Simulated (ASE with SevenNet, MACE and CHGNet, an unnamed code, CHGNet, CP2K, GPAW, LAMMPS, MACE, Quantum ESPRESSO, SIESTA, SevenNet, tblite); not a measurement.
# Glassy 67SiO2-13Li2O-10Na2O-10SrO (mol %) (113 atoms) in machine-learned potentials

How do the settings of machine-learned potentials change the result for glassy 67SiO2-13Li2O-10Na2O-10SrO (mol %) (113 atoms)? A plane-wave run serves as the yardstick.

Program: ASE with SevenNet, MACE and CHGNet. Level of theory: the method is named at each step. Results are calculated unless marked as measured.

## (1) Starting point

The cell holds 113 atoms: 26 Si, 10 Li, 8 Na, 4 Sr and 65 O. Its edges and angles: a = 11.372 Å, b = 11.372 Å, c = 11.372 Å, α = 90.0°, β = 90.0°, γ = 90.0°. 113 atoms (26 Si, 10 Li, 8 Na, 4 Sr, 65 O) placed at random at 2.59 g/cm³, melted at 4000 K for 10 ps at fixed volume with the Morse and Coulomb pair potential with partial charges (Pedone, Malavasi, Menziani, Cormack and Segre, J. Phys. Chem. B 110, 11780 (2006)). Quenched from 4000 K to 300 K at 25 K/ps and fixed volume, held 10 ps at zero pressure.

The yardstick, on the same geometry:

* method: Kohn-Sham DFT, PBE, PAW, plane waves (unnamed code); cutoff 420 eV, Γ point, fermi-dirac smearing of 0.05 eV; PAW set soft_2
* r.m.s. force component: 1.302 eV/Å
* longest force: 5.892 eV/Å
* pressure: 3.819 GPa
* gap (highest filled to lowest empty level): 2.877 eV
* SCF cycles: 9
* time: 12 s on 8 threads of Arm Neoverse V2, shared host
* CPU time: 91 s

## (2) SevenNet l3i5 potential

Method: machine-learned interatomic potential SevenNet l3i5, trained on PBE(+U) plane-wave data.

run.py reads:

```python
import numpy as np
from ase.io import read
import mlip  # loads the published weights by name

atoms = read("structure.xyz")
atoms.calc = mlip.calc("7net-l3i5")
energy = atoms.get_potential_energy()
forces = atoms.get_forces()
print(f"energy {energy:.6f} eV")
print("forces (eV/A)")
for i, (a, f) in enumerate(zip(atoms, forces)):
    print(f"{i:4d} {a.symbol:2s} {f[0]:10.5f} {f[1]:10.5f} {f[2]:10.5f}")
stress = -atoms.get_stress(voigt=False) * 160.21766
print("stress (GPa, compression positive)")
for row in stress:
    print(" ".join(f"{x:10.4f}" for x in row))
```

structure.xyz reads:

```xyz
113
Lattice="11.37190 0.00000 0.00000 0.00000 11.37190 0.00000 0.00000 0.00000 11.37190" Properties=species:S:1:pos:R:3 pbc="T T T"
Si 5.08096 1.04383 9.74344
Si 9.58594 3.26578 0.03116
Si 11.14947 7.25084 4.94143
Si 6.97370 1.76321 0.82424
Si 0.08802 2.75268 2.32282
Si 1.89990 7.82421 7.39481
Si 5.94955 5.68356 4.62996
Si 3.14137 9.99863 2.48180
Si 9.11685 8.85553 8.09622
Si 6.15652 6.03825 0.30556
Si 6.38225 8.31627 9.58697
Si 4.92176 2.96113 5.62625
Si 5.03093 7.70685 6.70544
Si 2.44109 0.35594 11.21224
Si 11.34722 1.26353 6.44593
Si 8.76501 10.72109 2.20933
Si 7.49022 3.37950 7.54912
Si 9.54762 1.51246 8.86360
Si 1.64199 5.26553 3.47480
Si 2.07060 3.77149 6.29219
Si 9.12857 6.27422 1.06077
Si 5.29419 4.22023 9.56536
Si 9.46551 5.85858 7.05820
Si 0.71882 5.31784 8.68836
Si 4.04817 6.95483 2.43814
Si 9.22056 1.79881 4.19225
Li 0.31671 11.04610 3.89954
Li 6.81757 3.44284 3.27226
Li 9.32268 9.34042 10.89178
Li 10.57416 11.32061 11.17642
Li 10.28065 10.05390 5.62272
Li 0.08654 6.14299 11.19655
Li 9.28174 4.93029 3.82858
Li 7.30360 10.99185 9.19543
Li 0.46920 10.41166 8.14387
Li 5.49706 0.94808 3.31684
Na 3.74522 9.66441 9.42287
Na 5.94591 10.24585 1.06930
Na 3.13239 6.88910 10.46215
Na 8.46149 7.61633 3.89715
Na 3.51710 2.19955 2.63658
Na 1.01164 2.26619 9.85330
Na 0.76089 8.70246 10.36890
Na 6.04064 9.16348 3.98801
Sr 0.14943 8.38416 1.96143
Sr 3.00912 10.75190 5.64365
Sr 2.95112 4.37591 0.29271
Sr 6.61560 0.08825 6.23191
O 4.62427 1.47482 5.09916
O 9.93188 2.93998 3.26885
O 4.08729 5.17592 9.27879
O 1.89661 10.01421 3.43329
O 4.77233 2.67854 9.54716
O 0.82435 6.62436 3.82448
O 1.21224 2.36774 6.25693
O 3.71065 0.39790 10.19286
[... 53 atom lines left out ...]
O 3.44728 7.34773 6.71124
O 8.89226 7.36149 7.37627
O 4.87093 6.48676 1.07089
O 10.90429 1.28753 7.94600
```

The run is started by

```sh
OMP_NUM_THREADS=1 python run.py > output.txt
```

The program printed:

```text
energy -781.360596 eV
forces (eV/A)
   0 Si    0.61906    3.66767   -0.79583
   1 Si    0.68077   -0.10147    1.01093
   2 Si    2.10340   -1.63222    3.51951
   3 Si   -1.15751   -2.47508    1.80757
   4 Si   -1.52211   -0.07911    4.32171
   5 Si    1.44558   -5.14597   -2.06859
   6 Si   -1.77616   -0.26593    0.63475
   7 Si   -0.81775    0.16348   -0.72433
   8 Si   -1.63233   -0.30831   -3.22409
   9 Si    2.29127   -1.91524   -3.03837
  10 Si    0.60570   -1.08218   -0.84908
  11 Si   -0.73608    1.36687    0.91444
  12 Si   -0.80597    1.93792    1.16518
  13 Si    0.01946    0.10595    2.96277
  14 Si    1.39318    2.19734   -3.11815
  15 Si    0.47138    3.31523    0.98446
  16 Si   -2.34209    3.11479    0.61743
  17 Si   -0.53168    1.62259   -0.54156
  18 Si   -1.00528   -0.60450    2.04424
  19 Si   -0.95341   -1.67971    0.44308
  20 Si    0.20386    0.32438   -2.53511
  21 Si   -0.73409   -0.85372   -0.36799
  22 Si   -0.49036    1.39546    0.16647
  23 Si    1.60130    0.86487    0.21913
[...]
105 O     1.17854   -0.48608    0.52823
 106 O     0.90009   -1.16855   -0.67877
 107 O    -0.14145    1.59611    0.36785
 108 O    -0.31664    1.13292   -1.59812
 109 O    -2.19070   -0.12562    0.22660
 110 O    -0.47955   -1.23578   -0.00563
 111 O    -3.05763    1.07638    1.50847
 112 O    -0.78490    0.50623    3.33158
stress (GPa, compression positive)
    3.6242    -1.3532    -0.1232
   -1.3532     2.5102     0.2185
   -0.1232     0.2185     5.6776
```

Banners, paths, timers and routine set-up lines are dropped from the logs unmarked, and long logs keep their key lines alone; longer cuts are marked.

Compared with the plane-wave run:

```
r.m.s. force component                  : 1.315 eV/Å
r.m.s. difference of force components   : 47.62 meV/Å
longest difference of force vectors     : 221.5 meV/Å
force difference over r.m.s. force      : 3.658 %
slope of forces against the reference's : 1.009
correlation of force components         : 0.9994
pressure                                : 3.937 GPa
pressure difference                     : 0.118 GPa
```

Length of the force difference by element (eV/Å):

```
element  atoms   mean   most
     Li     10  0.070   0.12
     Na      8  0.050  0.069
      O     65  0.068   0.18
     Si     26  0.099   0.22
     Sr      4  0.065  0.088
```

The surroundings of Sr46, one of the 4 Sr atoms, nearest first, numbered as they follow in the input and with coordinates relative to it.

```
atom      x      y      z  distance (Å)     Fx     Fy  Fz (eV/Å)
Sr46   0.00   0.00   0.00          0.00  -0.34  -0.30      -0.12
 O52  -1.11  -0.74  -2.21          2.58  -1.53   0.23       1.86
O107  -2.57   0.41   0.46          2.64   0.90  -1.17      -0.68
 O49   1.62   2.09  -0.54          2.70   0.37  -0.81      -0.83
 O70  -0.81  -1.53   2.21          2.81   0.17   5.57       1.82
 O62   2.28  -1.65   0.23          2.82  -0.50   0.95       0.86
 O97   1.41   0.03  -2.75          3.09   2.70   1.36       1.67
Li27  -2.69   0.29  -1.74          3.22   0.27   0.99      -0.66
 Si8   0.13  -0.75  -3.16          3.25  -0.82   0.16      -0.72
```

Atoms are counted from 1 here, from 0 in the log.

Forces lie 3.7 % from the reference's.

## (3) MACE MP-0b3 medium potential

Method: machine-learned interatomic potential MACE MP-0b3 medium, trained on PBE(+U) plane-wave data.

Edit run.py of step 2 so:

```diff
@@ -5,3 +5,3 @@
 atoms = read("structure.xyz")
-atoms.calc = mlip.calc("7net-l3i5")
+atoms.calc = mlip.calc("mace-mp-0b3-medium")
 energy = atoms.get_potential_energy()
```

structure.xyz is that of step 2.

The program printed:

```text
energy -781.620769 eV
forces (eV/A)
   0 Si    0.52646    3.50586   -0.71621
   1 Si    0.67292   -0.09579    1.02091
   2 Si    2.18621   -1.59350    3.46164
   3 Si   -1.26489   -2.34039    1.78204
   4 Si   -1.46219    0.07463    4.00520
   5 Si    1.42588   -5.23986   -2.07783
   6 Si   -1.81538   -0.26830    0.71461
   7 Si   -0.73872    0.16228   -0.85453
   8 Si   -1.50492   -0.31546   -3.06336
   9 Si    2.23059   -1.80389   -2.86979
  10 Si    0.54024   -1.03687   -0.78219
  11 Si   -0.79625    1.36328    0.94664
  12 Si   -0.81895    1.97524    1.08776
  13 Si    0.03610    0.08367    2.94375
  14 Si    1.39454    2.34810   -2.92074
  15 Si    0.49823    3.23274    0.86856
  16 Si   -2.24018    2.89208    0.52472
  17 Si   -0.38655    1.58597   -0.55898
  18 Si   -0.99706   -0.54431    2.06671
  19 Si   -0.92163   -1.61579    0.44608
  20 Si    0.28958    0.36345   -2.59919
  21 Si   -0.64753   -0.89903   -0.35039
  22 Si   -0.37669    1.31538    0.22707
  23 Si    1.58716    0.80182    0.29587
[...]
105 O     1.17439   -0.50998    0.48292
 106 O     0.89454   -1.22427   -0.72184
 107 O    -0.09530    1.57038    0.42273
 108 O    -0.33530    1.13153   -1.58651
 109 O    -2.17805   -0.08259    0.27244
 110 O    -0.47982   -1.22137   -0.02645
 111 O    -2.91747    1.04361    1.41133
 112 O    -0.80977    0.47669    3.23016
stress (GPa, compression positive)
    3.5410    -1.2835    -0.1851
   -1.2835     2.5322     0.1913
   -0.1851     0.1913     5.5304
```

Against the reference:

- r.m.s. force component: 1.285 eV/Å
- r.m.s. difference of force components: 69.06 meV/Å
- longest difference of force vectors: 456.2 meV/Å
- force difference over r.m.s. force: 5.304 %
- slope of forces against the reference's: 0.9854
- correlation of force components: 0.9987
- pressure: 3.868 GPa
- pressure difference: 0.0486 GPa

Against the first run (3.7 %), the force difference from the reference is 5.3 %.

## (4) CHGNet r2SCAN potential

Method: machine-learned interatomic potential CHGNet r2SCAN, trained on r2SCAN plane-wave data.

Edit run.py of step 3 so:

```diff
@@ -5,3 +5,3 @@
 atoms = read("structure.xyz")
-atoms.calc = mlip.calc("mace-mp-0b3-medium")
+atoms.calc = mlip.calc("chgnet-r2scan")
 energy = atoms.get_potential_energy()
```

structure.xyz is that of step 3.

The program printed:

```text
CHGNet vr2scan initialized with 412,525 parameters
CHGNet will run on cpu
energy -1043.893921 eV
forces (eV/A)
   0 Si    0.48664    2.94459   -0.67872
   1 Si    0.52926   -0.15576    0.78230
   2 Si    1.62698   -1.54851    2.97671
   3 Si   -1.30688   -2.17028    1.67072
   4 Si   -1.37963    0.15916    3.69460
   5 Si    1.17204   -4.76939   -1.88657
   6 Si   -1.69156   -0.13300    0.53018
   7 Si   -0.83050    0.31347   -0.68189
   8 Si   -1.55997   -0.40418   -2.62899
   9 Si    1.94797   -1.68402   -2.82962
  10 Si    0.45478   -0.89029   -0.71339
  11 Si   -0.70749    1.02380    0.69744
  12 Si   -0.82817    1.65081    0.86784
  13 Si   -0.04539    0.16922    2.20457
  14 Si    1.29853    1.82181   -2.61991
  15 Si    0.48142    2.70483    0.81878
  16 Si   -1.94395    2.41143    0.42531
  17 Si   -0.16825    1.52798   -0.64924
  18 Si   -0.74924   -0.73952    1.79044
  19 Si   -0.69204   -1.63820    0.36030
  20 Si    0.18749    0.16935   -2.07326
  21 Si   -0.74668   -0.84929   -0.31693
  22 Si   -0.27996    1.16689    0.03154
  23 Si    1.29531    0.68752    0.23455
[...]
105 O     0.93525   -0.35230    0.18212
 106 O     0.57205   -0.82587   -0.49298
 107 O    -0.17510    0.79151    0.17588
 108 O    -0.31255    1.08154   -1.41374
 109 O    -1.69137    0.13844    0.35654
 110 O    -0.21722   -1.21455    0.10125
 111 O    -2.70696    1.07649    1.61263
 112 O    -0.98942    0.40126    2.87010
stress (GPa, compression positive)
   -0.4117    -1.0096    -0.1042
   -1.0096    -1.2332     0.0813
   -0.1042     0.0813     1.3039
```

Against the reference:

- r.m.s. force component: 1.086 eV/Å
- r.m.s. difference of force components: 280.4 meV/Å
- longest difference of force vectors: 895.7 meV/Å
- force difference over r.m.s. force: 21.54 %
- slope of forces against the reference's: 0.8243
- correlation of force components: 0.9888
- pressure: -0.1137 GPa
- pressure difference: -3.933 GPa

Against the first run (3.7 %), the force difference from the reference is 22 %; this potential was trained at another functional than the reference's.

## (5) Side by side

Differences are against the plane-wave reference, forces as r.m.s. over components; share is that over the reference's r.m.s. force, slope the least-squares factor from reference forces to these. Total energies of different programs have different zeros and aren't compared.

```
                         run  Δ force, r.m.s. (meV/Å)  share (%)  slope  Δ pressure (GPa)  cores  CPU time  memory (GiB)
                   reference                        -          -      -                 -      8      91 s           2.1
     SevenNet l3i5 potential                     47.6       3.66  1.009             0.118      1         -             -
MACE MP-0b3 medium potential                     69.1       5.30  0.985            0.0486      1         -             -
     CHGNet r2SCAN potential                      280       21.5  0.824             -3.93      1         -             -
```

CPU time is summed over cores on a shared host, where runs went side by side, so it is rough. Memory under MPI is the largest rank's times the ranks.

## (6) Outcome

```yaml
nearest_in_forces: SevenNet l3i5 potential, 3.7 %
```

In words: Machine-learned potentials differ by 3.7 % (SevenNet l3i5 potential) to 22 % (CHGNet r2SCAN potential); they were trained on other programs' data, some at another functional. Machine-learned potentials mimic data converged in k, so the reference's own k-point error enters their differences. The quench rate of 25 K/ps is many orders above laboratory rates, so the cell is likely richer in defects and strain than a real sample. The network of bonds at the start is that of the classical potential that made the cell, and needn't be the one that DFT or experiment would give. The reference's stress is far from hydrostatic: its diagonal is 3.5, 2.4, 5.6 GPa, compression counted positive. The electronic-structure runs sample only Γ, in a cell whose shortest periodic width is 11 Å.

[Also dropped from logs without a mark: logging warnings of Python, and SIESTA's first energy breakdown and zero terms.]

[Logs are printed without paths, hosts, clocks, repeated set-up lines and the standing remarks that a program may print on its own settings, such as how far it seeks lower states.]

[Hosts, paths, dates, database ids (printed as entryN), source tags and the programs' standing remarks are cut or masked in the printed files.]

[This study's Quantum ESPRESSO runs used version 7.5.]
